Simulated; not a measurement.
# V_Sr in SrO (Fm-3m), charge −2, part 2 of 2

Aim: the structure, spin and electronic states of V_Sr in SrO (Fm-3m) with charge −2. The model is a cell of 24 host atoms with 1 Sr taken out.

Plane-wave PAW DFT, r2SCAN; relaxation and single points of a defect supercell at fixed charge in a uniform background.

So far: Starting point; Relaxing the atoms, r2SCAN.

**3. Single point on the relaxed structure**

Level of this step: plane-wave PAW DFT, r2SCAN; single point of a charged defect supercell on the structure relaxed with r2SCAN; PAW set soft_1.

Defect states can disperse in a cell of this size, so the energy is taken again at a 2×2×2 shifted mesh, on the relaxed structure. This run also reports how far each state near the gap is spread.

The sampling is now a 2×2×2 shifted mesh.

qm2.point/input.yaml reads:

```yaml
crystal:
  checkpoint: "../qm2.relax.run"
  host: checkpoint
total_charge: -2
basis:
  ecutwfc: 500
  xc_grid: 2
hamiltonian:
  xc: r2scan
  pseudopotentials: { kind: paw, paw: { folder: soft_1 } }
kpoints:
  mp_grid: { grid: [2, 2, 2], shift: [0.5, 0.5, 0.5] }
scf:
  occupations: { method: fermi_dirac, width: 0.01 }
  max_iter: 100
output:
  forces: true
  eigenvalues: true
  charged_corrections:
    epsilon: 3.86
    static_epsilon: 21.43
    defect_position: [0.75, 0.25, 0.5]
  eigenstates: { localisation: true }
  populations: true
  band_densities: [{ bands: [v1, v1] }, { bands: [c1, c1] }]
  write_density: true
  write_potential: true
  volumetric_format: npy
  elf: true
checkpoint:
  read: "../qm2.relax.run"
  write: "../qm2.point.run"
  compress: false
  write_wavefunctions: false
  write_every: 100000
```

On the command line:

```sh
$ dft run input.yaml --threads 4 --pin off --max-ram 7536MiB --backend cpu --events-out ev --progress --plain --runs-dir out
```

Numbers of over 12 decimals in the logs are rounded to 6 here.

Output:

```text
[...]
crystal.checkpoint: the structure is that of <dir>, a `relax` run, at its step 5: its result, under r2scan at a charge of -2 e; 23 atoms read, 0 with a starting moment; crystal.structure_sha256 for this input is
[...]
Crystal: 23 atoms, lattice volume = 412.229 Å³
Basis set: ecut = 500 eV, 10419 PW (Γ), exchange–correlation on 108×108×160 points (8 copies of the dense FFT grid, shifted against one another)
Bands: 115, of which v1, the nominal top of the filled ones, is band 92 counted from 1 (91 counted from 0)
Symmetry: 1 space group operations
[...]
k-points: 4 of 8 (time reversal used)
[...]
SCF iter   7: F=-45947.963108 eV  HF=-45947.963108 eV  |F-HF|=5.11e-9  |Δ(HF+E_count)|=   2.01e-8  Δρ=1.48e-6  dr2=1.38e-8  dr2_τ=1.12e-9  ethr=5.43e-11  ⟨swp⟩=13.2  Hψ=3794  notcnv=0
SCF 1 converged in 7 iterations: F = -45947.963108 eV  dr2 = 1.38e-8
[...]
SCF converged after 7 iterations
Free energy (F): -45947.963108 eV
[...]
Internal energy: -45947.963108 eV  (E = F + TS)
E sigma→0 (E₀):  -45947.963108 eV
Fermi energy:    8.883660 eV
[...]
--- Forces (eV/Å), atoms counted from 1 ---
  atom   1  Sr     0.00629945     0.00387304    -0.00067119
  atom   2  O     -0.00595036     0.00686485    -0.00224520
  [... 1 atom left out ...]
  atom   4  O      0.01019170     0.01462316     0.00406077
  atom   5  Sr    -0.00335145    -0.00026744     0.00199735
  atom   6  O     -0.01811243    -0.01159929    -0.00500461
  [... 3 atoms left out ...]
  atom  10  O      0.00741242     0.00422410    -0.00365480
  [... 6 atoms left out ...]
  atom  17  O     -0.01279794    -0.01161043     0.00286512
  atom  18  Sr     0.00329448     0.00782507    -0.00252772
  [... 2 atoms left out ...]
  atom  21  O      0.01537078     0.01177213     0.00684993
  atom  22  Sr     0.00125483    -0.00292317     0.00319205
  atom  23  O     -0.01224700    -0.01793821    -0.00523274
  max |Σ_I F_I| component: 1.11e-3 eV/Å
--- Charged-cell corrections in eV (Makov–Payne, q = -2.000 e, ε = 3.860 of the electrons, 21.430 with the ions) ---
[...]
E_corr1          = +2.794145  (monopole, q²α_M/2εL)
  F Makov-Payne    = n/a  (the rows are of the electrons' constant alone; dft place-levels tells what screens the charge)
[...]
--- Band table (eV) ---
[...]
[... further k-points left out ...]
--- Löwdin populations: 23 sites ---
  site symbol       q [e]
     0     Sr      8.3348
     1      O      7.3917
  [... 1 atom left out ...]
     3      O      7.3971
     4     Sr      8.3348
     5      O      7.3971
  [... 3 atoms left out ...]
     9      O      7.3959
  [... 6 atoms left out ...]
    16      O      7.3958
    17     Sr      8.3349
  [... 2 atoms left out ...]
    20      O      7.3971
    21     Sr      8.3348
    22      O      7.3971
  spilling = 0.019288 (of n_electrons = 184.000000)
--- Band densities, each state counted as filled ---
  window                                       electrons  max residual (eV)  cut levels
  bands: [v1, v1]                               2.000000             3.3e-9           0
  bands: [c1, c1]                               2.000000             3.7e-4           0
```

The job ended after 22 s (4 threads of Arm Neoverse V1, shared host; peak memory 1.4 GiB; 83 s of CPU time).

Reading the cycles: dr2 is the Hartree energy of the density residual (eV), the measure of convergence; HF is the Harris–Foulkes estimate of the energy, which meets the free energy F at convergence.

Under r2SCAN at a 2×2×2 shifted mesh the largest force component on this structure is 0.03 eV/Å.

From eigenstates.tsv, first k-point; energies on the run's zero. The participation number counts the atoms that a state is spread over, of 23; bands count from 0.

| spin | band | energy (eV) | occupation | participation | largest share on | share |
| --- | --- | --- | --- | --- | --- | --- |
| both | 86 | 6.440 | 2.00 | 4.7 | O17 | 0.31 |
| both | 87 | 6.513 | 2.00 | 6.0 | O6 | 0.20 |
| both | 88 | 6.531 | 2.00 | 8.6 | O23 | 0.16 |
| both | 89 | 6.571 | 2.00 | 9.5 | O4 | 0.14 |
| both | 90 | 6.694 | 2.00 | 9.9 | O17 | 0.13 |
| both | 91 | 6.817 | 2.00 | 6.8 | O4 | 0.17 |
| both | 92 | 10.950 | 0.00 | 18.8 | Sr3 | 0.08 |
| both | 93 | 11.568 | 0.00 | 22.4 | Sr1 | 0.05 |
| both | 94 | 11.686 | 0.00 | 22.2 | Sr18 | 0.06 |
| both | 95 | 11.730 | 0.00 | 20.6 | Sr13 | 0.07 |
| both | 96 | 12.059 | 0.00 | 18.6 | Sr9 | 0.11 |

Under r2SCAN at the first k-point of a 2×2×2 shifted mesh, the highest filled state is spread over 7 of 23 atoms, and the lowest empty one, 4.13 eV above it, is spread over 19 of 23 atoms.

Löwdin populations of the atoms near the centre, and their excess over far atoms of the same element, which can also hold differences between inequivalent host sites (the log counts sites from 0):

| atom | distance from the centre (Å) | electrons | excess |
| --- | --- | --- | --- |
| O10 | 2.77 | 7.396 | -0.001 |
| O6 | 2.78 | 7.397 | 0.000 |
| O4 | 2.78 | 7.397 | 0.000 |
| O17 | 2.78 | 7.396 | -0.001 |
| O23 | 2.78 | 7.397 | 0.000 |
| O21 | 2.78 | 7.397 | 0.000 |
| Sr1 | 3.55 | 8.335 | -0.001 |
| Sr22 | 3.55 | 8.335 | -0.001 |

Smooth density of the highest filled band in the ac plane at fractional y = 0.250, through the centre, with atoms of Sr within 0.45 Å of it.

Ten steps, logarithmic in the rise over the least value, from '0' (0.01 × 1e-3 Å⁻³) to '9' (2.61 × 1e-3 Å⁻³), each cell a mean:
```
65432122224677547998
76676223322346656899
76799523322368886788
65578455333369878556
44345675567657879843
12224663579986458852
21100123689998534542
23111245678998657775
53222345667787657887
75333234555555446898
86544234444322125788
76652045555541002467
55442245677764200234
44432344578987423344
66543223357998646666
76653212235788657888
87542101123466557999
87434311111356426899
86467643332379866678
54465564455458879745
23343897567765889852
23322688668987677642
22221256568998546653
43221113357898647886
```
Columns run along a (7.3 Å), rows up along c (10.9 Å). Atoms in or near the plane, at fractional coordinates: Sr at (0.24, 0.18), Sr at (0.25, 0.50), Sr at (0.26, 0.82), Sr at (0.75, 0.17), Sr at (0.75, 0.83).

Smooth density of the lowest empty band in the ac plane at fractional y = 0.250, through the centre, with atoms of Sr within 0.45 Å of it.

Ten steps, logarithmic in the rise over the least value, from '_' (0.00 × 1e-2 Å⁻³) to '@' (1.61 × 1e-2 Å⁻³), each cell a mean:
```
########%%%%##########%%%%####****######
####%%%%%%%%%%########%%%%@@%%##########
%%%%@@%%%%@@@@%%%%####%%@@@@%%%%%%%%%%%%
%%%%@@@@##++%%@@%%%%%%%%@@@@++**@@@@%%%%
%%%%%%@@@@++**@@@@%%%%%%%%@@##::##@@%%%%
##%%%%%%@@@@##%%%%%%%%##%%%%####%%@@%%%%
%%%%%%%%%%%%%%############******%%@@%%%%
%%%%%%%%%%%%%%##**++++++++++++++##%%%%%%
%%%%%%%%%%%%####**++==--------==++##%%%%
%%@@@@@@@@%%%%##**++==::......::==++**##
##%%@@@@%%%%%%##**++==--..____..::==++**
**##%%%%====######**++==::______..::==++
++**##%%##**##@@%%##**++==::______..::==
++**##%%%%@@@@@@@@%%##**++==::..____..--
==**####%%%%%%@@@@@@%%####++==--::::::--
++**######%%%%%%%%%%%%%%%%##++==========
****##%%%%%%%%%%%%%%%%%%%%%%************
######%%%%%%%%%%%%##%%%%@@@@############
%%@@@@%%##%%@@%%%%%%%%%%@@%%****%%%%%%%%
%%%%@@@@==++@@@@%%%%%%%%@@@@**::%%@@%%%%
##%%%%@@%%##%%@@@@%%%%%%%%@@%%##%%@@%%%%
####%%%%@@@@%%%%%%%%%%####%%%%%%@@@@%%##
########%%%%%%##################%%%%%%##
############################****####%%##
```
Columns run along a (7.3 Å), rows up along c (10.9 Å). Atoms in or near the plane, at fractional coordinates: Sr at (0.24, 0.18), Sr at (0.25, 0.50), Sr at (0.26, 0.82), Sr at (0.75, 0.17), Sr at (0.75, 0.83).

ELF in the ac plane at fractional y = 0.250, through the centre, with atoms of Sr within 0.45 Å of it. It is the smooth field of the valence electrons, not physical close to the nuclei.

Ten even steps from '_' (0.00) to '@' (0.85), each cell a mean:
```
______..______......____....______..::..
__..++####++..__....__..**####==....::::
__::%%@@@@@@%%--______--@@@@@@@@##::__..
__..##@@++--%%%%--____::%%@@----%%%%::__
____--%%%%--++@@##..____==@@##--**@@**__
______--%%@@@@@@%%::______==%%@@@@@@##..
__....__..==####++..________::++####--__
______________..________..______________
____..::..______________________________
__::##%%%%++::____..________________..__
__==@@@@%%@@%%--________________________
__::%%@@--::%%@@--______________________
____==@@%%==##@@**..____________________
______--%%@@@@@@**..____________________
__..____..--++++::____....______________
________________________________________
__..----::______..______::--::______..__
__++@@@@@@**::__....__::%%@@@@##--______
__++@@%%##%%%%--______--@@@@##%%@@==____
__::%%%%::::%%%%::____..##@@--::##@@--__
____--%%%%**%%@@==______::%%%%++##@@**__
__..__::##@@@@@@==__....__::**@@@@@@**..
__::..__..::==--..__..::::____::====::__
____..________________....______________
```
Columns run along a (7.3 Å), rows up along c (10.9 Å). Atoms in or near the plane, at fractional coordinates: Sr at (0.24, 0.18), Sr at (0.25, 0.50), Sr at (0.26, 0.82), Sr at (0.75, 0.17), Sr at (0.75, 0.83).

**4. Summary of results**

| Property | Result |
| --- | --- |
| charge | −2 |
| total moment | none, the run has no spin polarisation |
| energy gained in the first finished relaxation of this state as set up | 1.54 eV, from the randomly displaced start |
| largest displacement from the ideal sites | 0.20 Å |
| atoms nearest to the centre | O 2.77, O 2.78, O 2.78, O 2.78, O 2.78, O 2.78 Å |
| highest filled state at the first k-point | spread over 7 of 23 atoms |
| lowest empty state at the first k-point | 4.13 eV above it, spread over 19 of 23 atoms |

**Reading.** At charge −2 the cell relaxes by 1.54 eV from its start (a figure that depends in part on that start) in its first finished relaxation; after the last one (r2SCAN) atoms stand up to 0.20 Å from the ideal sites; at the first k-point the highest filled state is spread over 7 of 23 atoms and the lowest empty one lies 4.13 eV above it. The energy fell by 1.543 eV from the randomly displaced start; against the sites as typed, O23 ends farthest off, by 0.20 Å, once the mean shift is taken out. Limits: the images are only 7.3 Å apart; r2SCAN makes the gap too small and tends to spread out bound carriers.

[Logs are printed without paths, hosts, clocks, repeated set-up lines and the standing remarks that a program may print on its own settings, such as how far it seeks lower states.]

[Hosts, paths, dates, database ids (printed as entryN), source tags and the programs' standing remarks are cut or masked in the printed files.]

[A defect's name tells the site on which it was built; relaxed atoms can leave that site.]

[For some hosts the program warned that the k-mesh of the response run may be too coarse for force constants and the static dielectric constant; such warnings are not shown here.]
